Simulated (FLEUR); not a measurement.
Consider CeMg, space group Pm-3m.

The structure is cubic, space group Pm-3m (No. 221). Conventional cell: a = 3.898 Å, b = 3.898 Å, c = 3.898 Å, α = 90.00°, β = 90.00°, γ = 90.00°. Ce has 8 Mg at 3.38 Å nearest. Nearest to Mg lie 8 Ce at 3.38 Å. Farther neighbours are not listed.

```cif
data_structure
_symmetry_space_group_name_H-M 'P 1'
_symmetry_Int_Tables_number 1
_cell_length_a 3.8980
_cell_length_b 7.7960
_cell_length_c 5.5126
_cell_angle_alpha 45.000
_cell_angle_beta 90.000
_cell_angle_gamma 90.000
_cell_volume 118.46
loop_
_atom_site_label
_atom_site_type_symbol
_atom_site_fract_x
_atom_site_fract_y
_atom_site_fract_z
_atom_site_occupancy
Ce1 Ce 0.50000 0.00000 0.50000 1
Ce2 Ce 0.50000 0.50000 0.50000 1
Mg3 Mg 0.00000 0.00000 0.00000 1
Mg4 Mg 0.00000 0.50000 0.00000 1
```

Level of theory: PBE with U = 6 eV on Ce f; all-electron FLAPW, Dirac cores, scalar-relativistic bands with spin-orbit coupling, in FLEUR MaX-R8.1. Settings: kmax 3.6 1/bohr, gmax 10.8 1/bohr, muffin tin radii Ce: 2.8, Mg: 2.8 bohr, lmax Ce: [10, 8], Mg: [10, 8], hist occupations, smearing width 0.05 eV, mixer Anderson, mixing 0.05, max iterations 130, stop 0.0001 me/bohr³, collinear spin, spin orbit on, 6×3×6 k-mesh, double counting FLL, axis [001], axis cartesian (0, 0, 1), seeded occupations f states of whole m, Hund's three rules, starting moments 1 -1 0 0 μB. Known weakness: open f shell state may not be lowest. The f shell was seeded by Hund's rules, so the run need not end in the lowest state; crystal-field states that mix several m can carry less. Only 3 starts were tried; other patterns of signs, canted and longer-period orders were not. Open f shells have many stationary orbital fillings, so the state need not be the lowest, and spin-only moments miss the orbital part.

**Question.** Give the orbital moment in the sphere, along the spin axis at this level of theory.

Opposed moments of equal size cancel, so the cell has no net moment. Symmetry leaves 2 kinds of site among the 4 atoms, and equivalent atoms carry values of equal size. Of the orbital moment in the sphere, along the spin axis by atom, the largest in size is -2.91 μB, on Ce1.

Orbital moment in the sphere, along the spin axis by atom:

```tsv
atom	orbital moment in the sphere, along the spin axis (μB)
Ce1	-2.91
Ce2	2.91
Mg3	0.00
Mg4	0.00
```

Measured cost of this study's runs, whether or not they are used above (FLEUR, SCF, CeMg), all on 4 MPI ranks of Intel Xeon Platinum 8488C (Sapphire Rapids), shared host:

| level | atoms | k-mesh | wall time |
| --- | --- | --- | --- |
| PBE+U, LAPW, spin-polarised | 2 | 6×6×6 | 16 s |
| PBE+U, LAPW, spin-polarised | 4 | 6×3×6 | 75 s |
| PBE+U, LAPW, spin-polarised | 4 | 6×6×3 | 58 s |
| PBE+U, LAPW, spin-orbit | 4 | 6×3×6 | 8.8 min |

[Logs and program files are shortened in this print: banners, set-up blocks, solver, clock and traceback lines can be left out without a mark of their own.]

[Logs are printed without paths, hosts, clocks, repeated set-up lines and the standing remarks that a program may print on its own settings, such as how far it seeks lower states.]

[Hosts, paths, dates, database ids (printed as entryN), source tags and the programs' standing remarks are cut or masked in the printed files.]

[Where a cell is said to come from a database of computed structures, the database is the Materials Project.]
